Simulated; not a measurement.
## A failed many-body run on FeS2 (Pa-3)

A first try at the G0W0 gap of FeS2 (Pa-3), what the program said, and an input that works.

Program: an electronic-structure code. Level of theory: G0W0 on PBE, plane waves, PAW. Results are calculated unless marked as measured.

In doubt: one-shot GW on d or f shells is unsure, so the values of those runs are not to be relied on.

### 1. The starting structure

It takes space group Pa-3 (No. 205, cubic). The conventional cell has a = 5.418 Å, b = 5.418 Å, c = 5.418 Å, α = 90.00°, β = 90.00°, γ = 90.00°. Nearest to Fe lie 6 S at 2.26 Å. S has 1 S at 2.16 Å and 3 Fe at 2.26 Å nearest. Farther neighbours and most contacts between anions are not listed.

The cell and positions come from the Crystallography Open Database and are kept as given unless a step says otherwise. The default PAW set here is soft_2. Its files were made with PBE.

### 2. First try

File input.yaml:

```yaml
crystal:
  lattice:
    - [5.4178, 0.0, 0.0]
    - [0.0, 5.4178, 0.0]
    - [0.0, 0.0, 5.4178]
  atoms:
    - { symbol: Fe, position: [0.0, 0.0, 0.0] }
    - { symbol: Fe, position: [0.5, 0.0, 0.5] }
    - { symbol: Fe, position: [0.5, 0.5, 0.0] }
    - { symbol: Fe, position: [0.0, 0.5, 0.5] }
    - { symbol: S, position: [0.38482, 0.38482, 0.38482] }
    - { symbol: S, position: [0.11518, 0.61518, 0.88482] }
    - { symbol: S, position: [0.88482, 0.11518, 0.61518] }
    - { symbol: S, position: [0.61518, 0.88482, 0.11518] }
    - { symbol: S, position: [0.61518, 0.61518, 0.61518] }
    - { symbol: S, position: [0.88482, 0.38482, 0.11518] }
    - { symbol: S, position: [0.11518, 0.88482, 0.38482] }
    - { symbol: S, position: [0.38482, 0.11518, 0.88482] }
kpoints:
  mp_grid: { grid: [2, 2, 2] }
hamiltonian:
  xc: pbe
scf:
  occupations: { method: fixed }
gw:
  n_empty_bands: 258
  ecut_chi: 10
  qp_bands: [v4, c4]
  qp_kpoints: band_edges
  screening: { model: contour_deformation }
```

Run with:

```console
dft run input.yaml --threads 3 --pin off --max-ram 92160MiB --backend cuda --events-out ev --progress --plain --runs-dir out --devices 1 --max-vram 13GiB
```

Numbers of over 12 decimals in the logs are rounded to 6 here.

Log:

```text
GPUs: using 1 of 1 available (devices: 1).
Engine: dft, x86_64-unknown-linux-gnu
Pseudopotentials: kind: paw
Pseudopotential: Fe, paw, valence charge 16, recommended cutoff 420 eV (normal), Fe.paw
Pseudopotential: S, paw, valence charge 6, recommended cutoff 420 eV (normal), S.paw
Functional definition: PBE
  parameter kappa = 0.804
  parameter beta = 0.066725
  exchange = pbe_x(kappa = kappa, mu = beta*pi^2/3)
  correlation = pbe_c(beta = beta)
concurrent solve slots: 2 of 3 are kept, ahead of what memory takes: no pass of the eigensolver takes more rounds on 2
device memory: the entry about to start is reckoned to put 2.4 GiB on a device that reports 34.7 GiB free (of which the cap on the GPU budget leaves the run 13.0 GiB)
GPU FFT provider: cuFFT
GPU libraries: cuBLAS 13.8.2, cuFFT 12.4.0, cuSOLVER 12.3.4
Crystal: 12 atoms, lattice volume = 159.026 Å³
Basis set: ecut = 420 eV, 3071 PW (Γ)
Bands: 68, of which v1, the nominal top of the filled ones, is band 56 counted from 1 (55 counted from 0)
Symmetry: 24 space group operations
Space group: Pa-3 (ITA 205), of the structure as read, at distance tolerance 5.4e-5 Å
k-points: 4 of 8
Non-local potential: Fe, projectors of the file, l = 0: 3, l = 1: 2, l = 2: 3, l = 3: 1
Non-local potential: S, projectors of the file, l = 0: 2, l = 1: 2, l = 2: 2
PAW form: soft (Blöchl's): semilocal exchange-correlation on the pseudo side does not see the compensation charge
PAW one-centre angular grid: Fe, 590 points (default); XC on 64 Gauss nodes
PAW one-centre angular grid: S, 110 points (default); XC on 64 Gauss nodes
Initial density: superposition of atomic densities (neutral atoms: chi_scale 0, normalization atom), corrected by the library's trained network
Initial wavefunctions: pseudopotential atomic-orbital guess
GPU buffer pool allocated for 64000 grid points (all kernels)
GPU transforms: local potential and band sums: pruned to the plane-wave sphere, on 40×40×40
Functional: x = pbe(κ = 0.804, μ = 0.219515), c = pbe(β = 0.066725)
SCF iter   1: F=—  HF=-25144.606479 eV  |F-HF|=—  |Δ(HF+E_count)|=         —  Δρ=4.13e-3  dr2=8.64e-3  ethr=1.77e-3  ⟨swp⟩=4.8  Hψ=874  notcnv=0  defer=31
preconditioner: auto → Resta (q_TF=auto, 2.573 Å⁻¹)  ε∞=13.2  [insulator: Δε(μ)=0.626 eV  Ē_g=7.533 eV  n_scr=32 (ndim 8)  ℏωp=26.3 eV  f_vac=0.000  ε∞_Penn≈13.2]
SCF iter   2: F=—  HF=-25144.601632 eV  |F-HF|=—  |Δ(HF+E_count)|=   4.85e-3  Δρ=2.26e-3  dr2=2.95e-3  ethr=7.71e-6  ⟨swp⟩=2.0  Hψ=490  notcnv=0  defer=34
SCF iter   3: F=—  HF=-25144.603149 eV  |F-HF|=—  |Δ(HF+E_count)|=   1.52e-3  Δρ=2.33e-3  dr2=7.91e-3  ethr=2.63e-6  ⟨swp⟩=2.2  Hψ=469  notcnv=0  defer=34  recentre
SCF iter   4: F=—  HF=-25144.602338 eV  |F-HF|=—  |Δ(HF+E_count)|=   8.11e-4  Δρ=5.14e-4  dr2=3.03e-4  ethr=2.63e-6  ⟨swp⟩=2.2  Hψ=355  notcnv=0  defer=34
SCF iter   5: F=—  HF=-25144.602334 eV  |F-HF|=—  |Δ(HF+E_count)|=   3.55e-6  Δρ=1.17e-4  dr2=1.51e-5  ethr=2.71e-7  ⟨swp⟩=2.0  Hψ=332  notcnv=0  defer=31
SCF iter   6: F=—  HF=-25144.602343 eV  |F-HF|=—  |Δ(HF+E_count)|=   8.71e-6  Δρ=4.65e-5  dr2=2.08e-6  ethr=1.35e-8  ⟨swp⟩=2.2  Hψ=396  notcnv=0  defer=28
SCF iter   7: F=-25144.602343 eV  HF=-25144.602343 eV  |F-HF|=2.34e-8  |Δ(HF+E_count)|=   4.87e-8  Δρ=4.82e-6  dr2=2.24e-8  ethr=8.93e-11  ⟨swp⟩=8.0  Hψ=1056  notcnv=0
SCF 1 converged in 7 iterations: F = -25144.602343 eV  dr2 = 2.24e-8
[...]
concurrent solve slots: 2 of 3 are kept, ahead of what memory takes: no pass of the eigensolver takes more rounds on 2
device memory: the entry about to start is reckoned to put 3.0 GiB on a device that reports 34.7 GiB free (of which the cap on the GPU budget leaves the run 13.0 GiB)
NSCF: frozen V_eff on 4 k-points
[...]
concurrent solve slots: 2 of 3 are kept, ahead of what memory takes: no pass of the eigensolver takes more rounds on 2
device memory: the entry about to start is reckoned to put 2.9 GiB on a device that reports 34.7 GiB free (of which the cap on the GPU budget leaves the run 13.0 GiB)
NSCF: frozen V_eff on 4 k-points
G₀W₀ screening: q 1/4
[... further progress lines ...]
SCF converged after 7 iterations
Free energy (F): -25144.602343 eV
Harris-Foulkes:  -25144.602343 eV  (|F-HF|=2.34e-8)
Internal energy: -25144.602343 eV  (E = F + TS)
E sigma→0 (E₀):  -25144.602343 eV
Fermi energy:    12.699724 eV
--- Per-component energies (eV) ---
  E_band       = -928.296051
  E_kinetic    = 2290.841678
  E_local      = -11956.505270  (includes V_loc(G=0)·N_el)
  E_nonlocal   = 1083.257666
  E_hartree    = 5098.801005
  E_xc         = -1260.020190
  E_vxc        = -1323.572285  (∫ρ·V_xc dr)
  E_paw        = -10258.180598  (= ΣΔE_a)
  E_vpaw       = -1219.923809  (= ΣTr[D̂ρ^β])
  E_aug_tail   = 0.003463  (compensation charges beyond the density's cutoff)
  E_ewald      = -10142.800096
  E_smearing   = -0.000000  (= −TS)
  E_closure    = 0.000000  (closes the sum)
  Σ components = -25144.602343   (vs F -25144.602343, Δ=0.00e0)
--- Band table (eV) ---
  k-point 0: bands = [... 52 lower, 12.4057, 12.4057, 12.4057, 12.6712, 13.3076, 14.2633, 14.2633, 14.2633, ... 8 higher]
  k-point 1: bands = [... 52 lower, 12.5705, 12.5705, 12.6997, 12.6997, 14.2696, 14.2696, 14.4373, 14.4373, ... 8 higher]
  k-point 2: bands = [... 52 lower, 12.5880, 12.5880, 12.5880, 12.5880, 14.5678, 14.5678, 14.5678, 14.5678, ... 8 higher]
  k-point 3: bands = [... 52 lower, 12.3683, 12.3683, 12.3683, 12.3683, 14.1628, 14.1628, 14.1628, 14.1628, ... 8 higher]
--- G₀W₀: contour deformation, 7 samples at zero and on the imaginary axis and 1 off it, 8 q-points, 258 empty bands' worth ---
  eigenvalues of the whole cell's RPA ε∞ on this k-mesh (on a slab, of 1 + 4πα/V) = 23.7646, 23.7646, 23.7646; static W/v taken at q = 0 is 0.042079
  bands read: the sum over 314 bands ends inside a degenerate multiplet in 2 slots, whose members it reads at an even weight; the widest, k=2: bands 313 to 316 (counted from 1) at 2/4 each
  gw.qp_kpoints: band_edges: 4 of 4 stored k-points solved, in 1 pass; an edge of the gap read off the rows below is read off those points alone
  `?` marks the rows in doubt; gw_qp.tsv's column doubts and the gw_qp event give each row's grounds
    ik  band        ε_KS         Σx   Σc(E_QP)       V_xc       Z   E_QP_lin       E_QP  E_QP is
     0    53     12.4057   -31.6319     3.3161   -28.6900  0.7525    12.7767    12.7799  root
     0    54     12.4057   -31.6319     3.3161   -28.6900  0.7525    12.7767    12.7799  root
     0    55     12.4057   -31.6319     3.3161   -28.6900  0.7525    12.7767    12.7799  root
     0    56     12.6712   -35.5685     4.9932   -29.8497  0.7343    11.9236    11.9455  root
     0    57     13.3076   -10.0964    -3.2528   -14.2929  0.8064    14.2682    14.2513  root
     0    58     14.2633   -25.2073    -3.4195   -30.1892  0.7641    15.9149    15.8257  root
     0    59     14.2633   -25.2073    -3.4195   -30.1892  0.7641    15.9149    15.8257  root
     0    60     14.2633   -25.2073    -3.4195   -30.1892  0.7641    15.9149    15.8257  root
     1    53     12.5705   -33.0254     4.4311   -28.1377  0.7410    12.1062    12.1139  root
     1    54     12.5705   -33.0254     4.4311   -28.1377  0.7410    12.1062    12.1139  root
     1    55     12.6997   -33.1515     4.2324   -28.4466  0.7489    12.2200    12.2272  root
     1    56     12.6997   -33.1515     4.2324   -28.4466  0.7489    12.2200    12.2272  root
     1    57     14.2696   -19.9877    -4.0056   -25.8732  0.7741    16.2974    16.1496  root ?
     1    58     14.2696   -19.9877    -4.0056   -25.8732  0.7741    16.2974    16.1496  root ?
     1    59     14.4373   -21.7757    -3.0401   -25.8754  0.7719    15.5258    15.4968  root
     1    60     14.4373   -21.7757    -3.0401   -25.8754  0.7719    15.5258    15.4968  root
[...]
2    60     14.5678   -19.1485    -3.7224   -24.2993  0.7746    16.0760    15.9963  root
     3    53     12.3683   -34.1754     4.8333   -28.8260  0.7288    11.8396    11.8522  root
     3    54     12.3683   -34.1754     4.8333   -28.8260  0.7288    11.8396    11.8522  root
     3    55     12.3683   -34.1754     4.8333   -28.8260  0.7288    11.8396    11.8522  root
     3    56     12.3683   -34.1754     4.8333   -28.8260  0.7288    11.8396    11.8522  root
     3    57     14.1628   -24.1525    -3.8702   -30.0233  0.7667    16.3256    16.1634  root ?
     3    58     14.1628   -24.1525    -3.8702   -30.0233  0.7667    16.3256    16.1634  root ?
     3    59     14.1628   -24.1525    -3.8702   -30.0233  0.7667    16.3256    16.1634  root ?
     3    60     14.1628   -24.1525    -3.8702   -30.0233  0.7667    16.3256    16.1634  root ?
```

Run time: 20 s. Hardware: 1 × NVIDIA H100 80GB HBM3 (shared by 6 runs) with 3 threads of AMD EPYC 7R13 (Zen 3), shared host; peak memory 1.2 GiB; 28 s of CPU time.

**What went wrong?**

The run ended normally, though the input holds a fault or crude settings.

The fault: screening cutoff of 10 eV. Nearly all local fields and short-range correlation are left out.

It printed a gap of 1.47 eV, which is an artefact of the settings.

### 3. A better input

G0W0 replaces the xc potential by the self-energy, built once from these orbitals. Only a window of levels is corrected, while the sums run over the empty bands that the input names.

Changes to input.yaml since step 2:

```diff
@@ -19,3 +19,3 @@
 kpoints:
-  mp_grid: { grid: [2, 2, 2] }
+  mp_grid: { grid: [4, 4, 4] }
 hamiltonian:
@@ -25,4 +25,4 @@
 gw:
-  n_empty_bands: 258
-  ecut_chi: 10
+  n_empty_bands: 405
+  ecut_chi: 108
   qp_bands: [v4, c4]
```

Log:

```text
GPUs: using 1 of 1 available (devices: 1).
[...]
GPU FFT provider: cuFFT
GPU libraries: cuBLAS 13.8.2, cuFFT 12.4.0, cuSOLVER 12.3.4
Crystal: 12 atoms, lattice volume = 159.026 Å³
Basis set: ecut = 420 eV, 3071 PW (Γ)
Bands: 68, of which v1, the nominal top of the filled ones, is band 56 counted from 1 (55 counted from 0)
[... 1 set-up line as in the run before ...]
[...]
k-points: 11 of 64
[...]
GPU buffer pool allocated for 64000 grid points (all kernels)
[...]
SCF iter   1: F=—  HF=-25144.685987 eV  |F-HF|=—  |Δ(HF+E_count)|=         —  Δρ=3.95e-3  dr2=8.04e-3  ethr=1.77e-3  ⟨swp⟩=4.8  Hψ=2434  notcnv=0  defer=95
[...]
SCF iter   8: F=-25144.681812 eV  HF=-25144.681812 eV  |F-HF|=1.03e-8  |Δ(HF+E_count)|=  2.69e-10  Δρ=3.03e-6  dr2=1.18e-8  ethr=8.93e-11  ⟨swp⟩=8.8  Hψ=2701  notcnv=0
SCF 1 converged in 8 iterations: F = -25144.681812 eV  dr2 = 1.18e-8
[...]
0    53     12.4090   -31.3294     3.4524   -28.6360  0.6606    13.1555    13.1680  root
     0    54     12.4090   -31.3294     3.4524   -28.6360  0.6606    13.1555    13.1680  root
     0    55     12.4090   -31.3294     3.4524   -28.6360  0.6606    13.1555    13.1680  root
     0    56     12.6738   -35.5185     6.4023   -29.8426  0.6370    13.3840    13.4002  root
     0    57     13.3091   -10.4776    -3.6249   -14.2977  0.7671    13.5046    13.5042  root
     0    58     14.2667   -25.3563    -3.8835   -30.1981  0.6693    15.2504    15.2250  root
     0    59     14.2667   -25.3563    -3.8835   -30.1981  0.6693    15.2504    15.2250  root
     0    60     14.2667   -25.3563    -3.8835   -30.1981  0.6693    15.2504    15.2250  root
[...]
10    57     14.1663   -24.3721    -4.6465   -30.0222  0.6746    15.1958    15.1698  root
    10    58     14.1663   -24.3721    -4.6465   -30.0222  0.6746    15.1958    15.1698  root
    10    59     14.1663   -24.3721    -4.6465   -30.0222  0.6746    15.1958    15.1698  root
    10    60     14.1663   -24.3721    -4.6465   -30.0222  0.6746    15.1958    15.1698  root
[key lines of the parts left out:]
SCF converged after 8 iterations
Free energy (F): -25144.681812 eV
Fermi energy:    12.705248 eV
```

Elapsed: 65 s, on 1 × NVIDIA H100 80GB HBM3 (shared by 6 runs) with 3 threads; peak memory 1.8 GiB; 86 s of CPU time.

Numbers from this step:

```yaml
bands_summed: 461
rpa_eps_infinity_on_this_mesh_eigenvalues: 19.99, 19.99, 19.99
plane_waves_in_the_screening_matrix: 437
q_points_in_the_mesh: 64
g0w0_gap_on_the_mesh: 0.1016 eV
k_of_the_valence_top: 0, 0, 0.25
k_of_the_conduction_bottom: 0, 0, 0
starting_gap_on_the_mesh: 0.6039 eV
z_at_the_valence_top: 0.6422
z_at_the_conduction_bottom: 0.7671
least_direct_g0w0_gap_on_the_computed_points: 0.1041 eV
```

The gap on the mesh goes from 0.60 eV to 0.10 eV, a correction of −0.50 eV. Between the two edge states, bare exchange in place of the xc potential would open the gap by 9.27 eV, and correlation takes back 9.78 eV.

### 4. Summary of results

```yaml
first_try: converged after 20 s
better_run: G0W0 gap on the mesh 0.10 eV (4×4×4 mesh, 405 empty bands, screening to 108 eV)
```

**Reading.** The second run differs in: mesh, empty bands and screening cutoff (eV). Bands and cutoff are finite, so the gap is not at the basis limit. The miss can reach some tenths of an eV and take either sign; the mesh is an error of its own. The 4×4×4 mesh is coarse for this cell (its supercell is 22 Å along the shortest edge). The RPA ε∞ on it, from the PBE start, is 19.99; such meshes misread the long-range screening, most where the gap is narrow. The runs have no spin polarisation. For a closed low-spin shell that is the natural state; where a d or f shell is open it is a constraint, and the gap is then not the crystal's own. With d states at the gap, one-shot GW leans hard on its start.

[Paths, hosts, dates, memory and timing lines, banners, echoed tables and standing remarks are left out of the program output.]

[Logs are printed without paths, hosts, clocks, repeated set-up lines and the standing remarks that a program may print on its own settings, such as how far it seeks lower states.]

[Runs of the session that timed out or met a known fault of the program may be left out.]

[Cells called generated may have been cut or substituted from an entry of the Crystallography Open Database or the Materials Project.]

[Hosts, paths, dates, database ids (printed as entryN), source tags and the programs' standing remarks are cut or masked in the printed files.]
